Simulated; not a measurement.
# Ba_Al in Al2O3 (R-3c): charge-transition levels and formation energies

Wanted: the transition levels of a substitutional impurity in Al2O3 (R-3c), from a cell of 80 host atoms with 1 Al taken out and 1 Ba put in.

Calculated with an electronic-structure code; place-levels on PBEsol runs: charge-transition levels and formation energies with image-charge correction and potential alignment at the atomic sites; PAW set soft_1.

The experiments to compare with:

“Multi-petahertz electron interference in Cr:Al2O3 solid-state material” (2018, pmc:5906618) quotes from earlier work for Al2O3, alpha (corundum) (high-purity reference sample): band gap (optical band gap of host from absorption) 8.7 eV [literature value quoted for a high-purity sample; optical absorption edge, temperature …].

## 1. The starting structure

The cell holds 80 atoms: 31 Al, 1 Ba and 48 O. Cell: a = 10.278 Å, b = 10.278 Å, c = 10.278 Å, α = 55.3°, β = 55.3°, γ = 55.3°. It derives from Al2O3 (space group R-3c). Nearest the centre at fractional (0.426, 0.426, 0.426): Ba2 at 0.00 Å, O49 at 1.86 Å, O20 at 1.86 Å, O26 at 1.86 Å, O47 at 1.97 Å, O25 at 1.97 Å, O18 at 1.97 Å, Al1 at 2.66 Å.

Known beforehand: the electronic dielectric constant, (3.29, 3.29, 3.26), and the static one, (9.66, 9.66, 11.75), from a response run on this crystal (DFPT, PBEsol) at that run's own cell.

The cell's shortest repeat is 9.5 Å.

## 2. Charge states

Levels follow from differences of total energies between charge states, each relaxed by itself.

Random displacements of about 0.05 Å break the site symmetry at the start, so that the relaxation can reach a distorted minimum if there is one. Forces are taken at one point at (¼, ¼, ¼). The cell holds 1 electron more than the neutral one, with a uniform background that keeps it neutral on the whole.

The sampling was tested on the host first: at the k-points planned (1x1x1 shifted 0.25 0.25 0.25) its energy lies 0.004 eV an atom from the dense-mesh value, under the bound of 0.02 eV set for this test; that bounds the host's error, not the defect's.

One of the inputs; charge, spin and start change from state to state.

qm1.relax/input.yaml reads:

```yaml
crystal:
  lattice:
    - [4.77330533, 2.75586912, 8.67524507]
    - [-4.77330533, 2.75586912, 8.67524507]
    - [0.0, -5.51173823, 8.67524507]
  atoms:
    - { symbol: Al, position: [0.3239766, 0.3239766, 0.3239766] }
    - { symbol: Ba, position: [0.4260234, 0.4260234, 0.4260234] }
[... 8 atom lines left out ...]
    - { symbol: Al, position: [0.3239766, 0.3239766, 0.8239766] }
[... 4 atom lines left out ...]
    - { symbol: O, position: [0.47208415, 0.125, 0.77791585] }
[... 1 atom line left out ...]
    - { symbol: O, position: [0.375, 0.22208415, 0.52791585] }
[... 1 atom line left out ...]
    - { symbol: O, position: [0.27791585, 0.47208415, 0.625] }
    - { symbol: Al, position: [0.3239766, 0.8239766, 0.3239766] }
[... 3 atom lines left out ...]
    - { symbol: O, position: [0.22208415, 0.52791585, 0.375] }
    - { symbol: O, position: [0.47208415, 0.625, 0.27791585] }
[... 2 atom lines left out ...]
    - { symbol: O, position: [0.125, 0.77791585, 0.47208415] }
[... 3 atom lines left out ...]
    - { symbol: Al, position: [0.0739766, 0.5739766, 0.5739766] }
[... 4 atom lines left out ...]
    - { symbol: O, position: [0.375, 0.72208415, 0.52791585] }
[... 2 atom lines left out ...]
    - { symbol: Al, position: [0.8239766, 0.3239766, 0.3239766] }
[... 5 atom lines left out ...]
    - { symbol: O, position: [0.52791585, 0.375, 0.22208415] }
[... 1 atom line left out ...]
    - { symbol: O, position: [0.625, 0.27791585, 0.47208415] }
    - { symbol: O, position: [0.77791585, 0.47208415, 0.125] }
[... 2 atom lines left out ...]
    - { symbol: Al, position: [0.5739766, 0.0739766, 0.5739766] }
[... 3 atom lines left out ...]
    - { symbol: O, position: [0.52791585, 0.375, 0.72208415] }
[... 5 atom lines left out ...]
    - { symbol: Al, position: [0.5739766, 0.5739766, 0.0739766] }
[... 1 atom line left out ...]
    - { symbol: O, position: [0.72208415, 0.52791585, 0.375] }
[... 14 atom lines left out ...]
    - { symbol: O, position: [0.77791585, 0.97208415, 0.625] }
  host:
    repeats: [2, 2, 2]
    atoms:
      - { symbol: Al, position: [0.6479532, 0.6479532, 0.6479532] }
      - { symbol: Al, position: [0.8520468, 0.8520468, 0.8520468] }
      # ... 8 more atoms of the perfect host
total_charge: -1
basis:
  ecutwfc: 420
  xc_grid: 2
hamiltonian:
  xc: pbesol
  pseudopotentials: { kind: paw, paw: { folder: soft_1 }, xc_functional: pbe }
kpoints:
  mp_grid: { grid: [1, 1, 1], shift: [0.25, 0.25, 0.25] }
scf:
  occupations: { method: fixed }
  max_iter: 100
output:
  forces: true
  charged_corrections:
    epsilon: [3.29, 3.29, 3.26]
    static_epsilon: [9.66, 9.66, 11.75]
    defect_position: [0.426023, 0.426023, 0.426023]
relax:
  f_tol: 0.02
  max_steps: 80
  random_displacement: { amplitude: 0.05, seed: 5198 }
checkpoint:
  write: "../qm1.relax.run"
  compress: false
  write_wavefunctions: true
  write_every: 100000
```

Command:

```sh
$ dft run input.yaml --threads 4 --pin off --max-ram 7536MiB --backend cpu --events-out ev --progress --plain --runs-dir out
```

Defect states can disperse in a cell of this size, so the energy is taken again at a 2×2×2 shifted mesh, on the relaxed structure.

The run of this state that the levels use, under PBEsol:

qm1.point/input.yaml reads:

```yaml
crystal:
  checkpoint: "../qm1.relax.run"
  host: checkpoint
total_charge: -1
basis:
  ecutwfc: 420
  xc_grid: 2
hamiltonian:
  xc: pbesol
  pseudopotentials: { kind: paw, paw: { folder: soft_1 }, xc_functional: pbe }
kpoints:
  mp_grid: { grid: [2, 2, 2], shift: [0.5, 0.5, 0.5] }
scf:
  occupations: { method: fermi_dirac, width: 0.01 }
  max_iter: 100
output:
  forces: true
  eigenvalues: true
  charged_corrections:
    epsilon: [3.29, 3.29, 3.26]
    static_epsilon: [9.66, 9.66, 11.75]
    defect_position: [0.426023, 0.426023, 0.426023]
  eigenstates: { localisation: true }
  populations: true
  band_densities: [{ bands: [v1, v1] }, { bands: [c1, c1] }]
  write_density: true
  write_potential: true
  volumetric_format: npy
checkpoint:
  read: "../qm1.relax.run"
  write: "../qm1.point.run"
  compress: false
  write_wavefunctions: false
  write_every: 100000
```

Relaxations under PBEsol at one point at (¼, ¼, ¼); times on 4 threads of Arm Neoverse V2, shared host:

```csv
charge,moment (μB),occupations,outcome,steps,largest displacement against the far atoms (Å),time
−1,0,fixed,converged,7,0.60,53 s
0,1,fixed,converged,12,0.59,3.7 min
+1,0,fixed,converged,12,0.58,2 min
+1,2,fixed,converged,8,0.56,2.5 min
```

Single points under PBEsol at a 2×2×2 shifted mesh; times on 4 threads of Arm Neoverse V2, shared host:

```csv
charge,moment (μB),occupations,outcome,time
−1,0,fermi-dirac,converged,34 s
0,1,fermi-dirac,converged,2.6 min
+1,0,fermi-dirac,converged,60 s
+1,2,fermi-dirac,converged,2.5 min
```

Distances (Å) from Ba2 to the nearest atoms after relaxation with PBEsol:

```csv
charge,moment (μB),1.,2.,3.,4.,5.,6.
−1,0,O 2.21,O 2.21,O 2.21,O 2.58,O 2.58,O 2.58
0,1,O 2.16,O 2.21,O 2.21,O 2.53,O 2.54,O 2.57
+1,0,O 2.11,O 2.20,O 2.20,O 2.50,O 2.50,O 2.55
+1,2,O 2.19,O 2.19,O 2.19,O 2.52,O 2.52,O 2.52
```

## 3. Levels against the band edges, PBEsol

A charged cell interacts with its images and the background, and its potential has another zero than the host's. place-levels removes the first by a point-charge model, screened by the static dielectric constant since the ions have relaxed around the charge, and the second by comparing potentials at atoms far from the defect.

The host is a run of the defect-free crystal in the same cutoffs, grids and k-points, so that basis and sampling errors cancel in part in the differences. The host is run in a cell of 10 atoms on a matching mesh. Its band edges are searched through the zone by a band path, so the gap is smaller than, or equal to, that on the mesh. Chemical potentials are energies per atom of Al (fcc) and Ba (bcc), run with the same functional and cutoff.

levels.point.yaml reads:

```yaml
host:
  run: host.point.run
states: [qm1.point.run, q0_M1.point.run, qp1.point.run, qp1_M2.point.run]
geometry_from:
  qm1.point.run: qm1.relax.run
  q0_M1.point.run: q0_M1.relax.run
  qp1.point.run: qp1.relax.run
  qp1_M2.point.run: qp1_M2.relax.run
  host.point.run: host.relax.run
chemical_potentials:
  Al:
    energy: -524.554572
    dataset: <sha256 of the dataset>
  Ba:
    energy: -5862.758863
    dataset: "<sha256 of the dataset>"
epsilon: [3.29, 3.29, 3.26]
static_epsilon: [9.66, 9.66, 11.75]
vertical:
  - { from: qm1.point.run, to: qm1.point_neutral.run }
  - { from: qp1.point.run, to: qp1.point_neutral.run }
  - { from: qp1_M2.point.run, to: qp1_M2.point_neutral.run }
```

Command:

```sh
$ dft place-levels levels.point.yaml -- --threads 4 --pin off --max-ram 7536MiB
```

Numbers of over 12 decimals in the logs are rounded to 6 here.

The log of the run:

```text
[... repeated set-up lines and file paths are left out, and long positions are rounded to six places ...]
(+1/0) 0.726 eV above the valence edge, 5.312 eV under the conduction edge
(0/-1) 1.459 eV above the valence edge, 4.579 eV under the conduction edge
formation energy of charge +1: +7.691 eV with the Fermi level at the valence edge
formation energy of charge 0: +8.417 eV with the Fermi level at the valence edge
formation energy of charge -1: +9.877 eV with the Fermi level at the valence edge
vertical -1 to 0: no energy, since no alignment is typed
  the change from vertical[0].from (qm1.point.run) to vertical[0].to (qm1.point_neutral.run): by its potential at epsilon [3.29, 3.29, 3.26] it stands at 0.501 0.502 0.501, with an rms radius of about 3.3 Å (1.9 1.9 1.9 Å across the planes of the cell's [...]
vertical +1 to 0: no energy, since no alignment is typed
  the change from vertical[1].from (qp1.point.run) to vertical[1].to (qp1.point_neutral.run): by its potential at epsilon [3.29, 3.29, 3.26] it stands at 0.487 0.480 0.497, with an rms radius of about 3.3 Å (1.8 2.0 1.9 Å across the planes of the cell's [...]
vertical +1 to 0: no energy, since no alignment is typed
  the change from vertical[2].from (qp1_M2.point.run) to vertical[2].to (qp1_M2.point_neutral.run): by its potential at epsilon [3.29, 3.29, 3.26] it stands at 0.479 0.479 0.480, with an rms radius of about 3.2 Å (1.9 1.9 1.9 Å across the planes of the cell's [...]
  edges by pbesol, gap 6.038 eV; the host is sampled to repeats of 19.09 Å
  the defect's cells are sampled to repeats of 19.09 Å, like sampling
  charge +1: -49169.1816 eV with its correction of +0.570 eV, at epsilon [9.66, 9.66, 11.75], aligned at sites: +0.3412 eV, mean over 29 atomic sites at or beyond 4.77 Å from the defect at [0.4260, 0.4260, 0.4260], with +0.000000 for the charge's moments and [...]
  charge 0: +0.000 eV for its dipole among its images, +0.000 omitted
  states[1] (q0_M1.point.run): levels filled in part (TS 0.003 eV): its energy is of no whole electron's
  charge -1: -49151.9858 eV with its correction of -0.148 eV, at epsilon [9.66, 9.66, 11.75], aligned at sites: +0.3769 eV, mean over 29 atomic sites at or beyond 4.77 Å from the defect at [0.4260, 0.4260, 0.4260], with +0.000000 for the charge's moments and [...]
  charge +1: states[2] (qp1.point.run) stands 0.163 eV higher, with a moment of 0.00 μB against 2.00
  states[2] (qp1.point.run): levels filled in part (TS 0.006 eV): its energy is of no whole electron's
  of states[3] (qp1_M2.point.run): it parts from the run at its places by a charge that spreads by about 1.9 Å along one vector (1.4 Å or more is wide), by its potential at epsilon [3.29, 3.29, 3.26], taken for that of held ions (one typed too small widens [...]
  of states[1] (q0_M1.point.run): its alignment with the host at atomic sites is doubtful: the mean over the far sites moves by -0.1202 eV from their farther parts to their nearer, more than 0.05 eV. [...]
  of states[0] (qm1.point.run): it parts from the run at its places by a charge that spreads by about 1.9 Å along one vector (1.4 Å or more is wide), by its potential at epsilon [3.29, 3.29, 3.26], taken for that of held ions (one typed too small widens it), [...]
  of states[2] (qp1.point.run): it parts from the run at its places by a charge that spreads by about 2 Å along one vector (1.4 Å or more is wide), by its potential at epsilon [3.29, 3.29, 3.26], taken for that of held ions (one typed too small widens it), [...]
  of vertical[0].from (qm1.point.run): its displacements don't fall off away from the defect: farther atoms stand 0.026 Å off the host's places. [...]
  vertical[0].to (qm1.point_neutral.run): levels filled in part (TS 0.005 eV): its energy is of no whole electron's
  of vertical[0].to (qm1.point_neutral.run): its displacements don't fall off away from the defect: farther atoms stand 0.026 Å off the host's places. [...]
  vertical[1].from (qp1.point.run): levels filled in part (TS 0.006 eV): its energy is of no whole electron's
  of vertical[1].from (qp1.point.run): its displacements don't fall off away from the defect: farther atoms stand 0.024 Å off the host's places. [...]
  of vertical[1].to (qp1.point_neutral.run): its displacements don't fall off away from the defect: farther atoms stand 0.024 Å off the host's places. [...]
  of vertical[2].from (qp1_M2.point.run): its displacements don't fall off away from the defect: farther atoms stand 0.026 Å off the host's places. [...]
  vertical[2].to (qp1_M2.point_neutral.run): levels filled in part (TS 0.005 eV): its energy is of no whole electron's
  of vertical[2].to (qp1_M2.point_neutral.run): its displacements don't fall off away from the defect: farther atoms stand 0.026 Å off the host's places. [...]
```

Wall time 0.41 s (4 threads of Arm Neoverse V2, shared host).

[end of part 1 of 2]

[Logs are printed without paths, hosts, clocks, repeated set-up lines and the standing remarks that a program may print on its own settings, such as how far it seeks lower states.]

[Hosts, paths, dates, database ids (printed as entryN), source tags and the programs' standing remarks are cut or masked in the printed files.]

[Where a table of states has a column of steps, it counts the stored structures, which are thinned; the runs took as many ionic steps or more.]

[A defect's name tells the site on which it was built; relaxed atoms can leave that site.]

[For some hosts the program warned that the k-mesh of the response run may be too coarse for force constants and the static dielectric constant; such warnings are not shown here.]
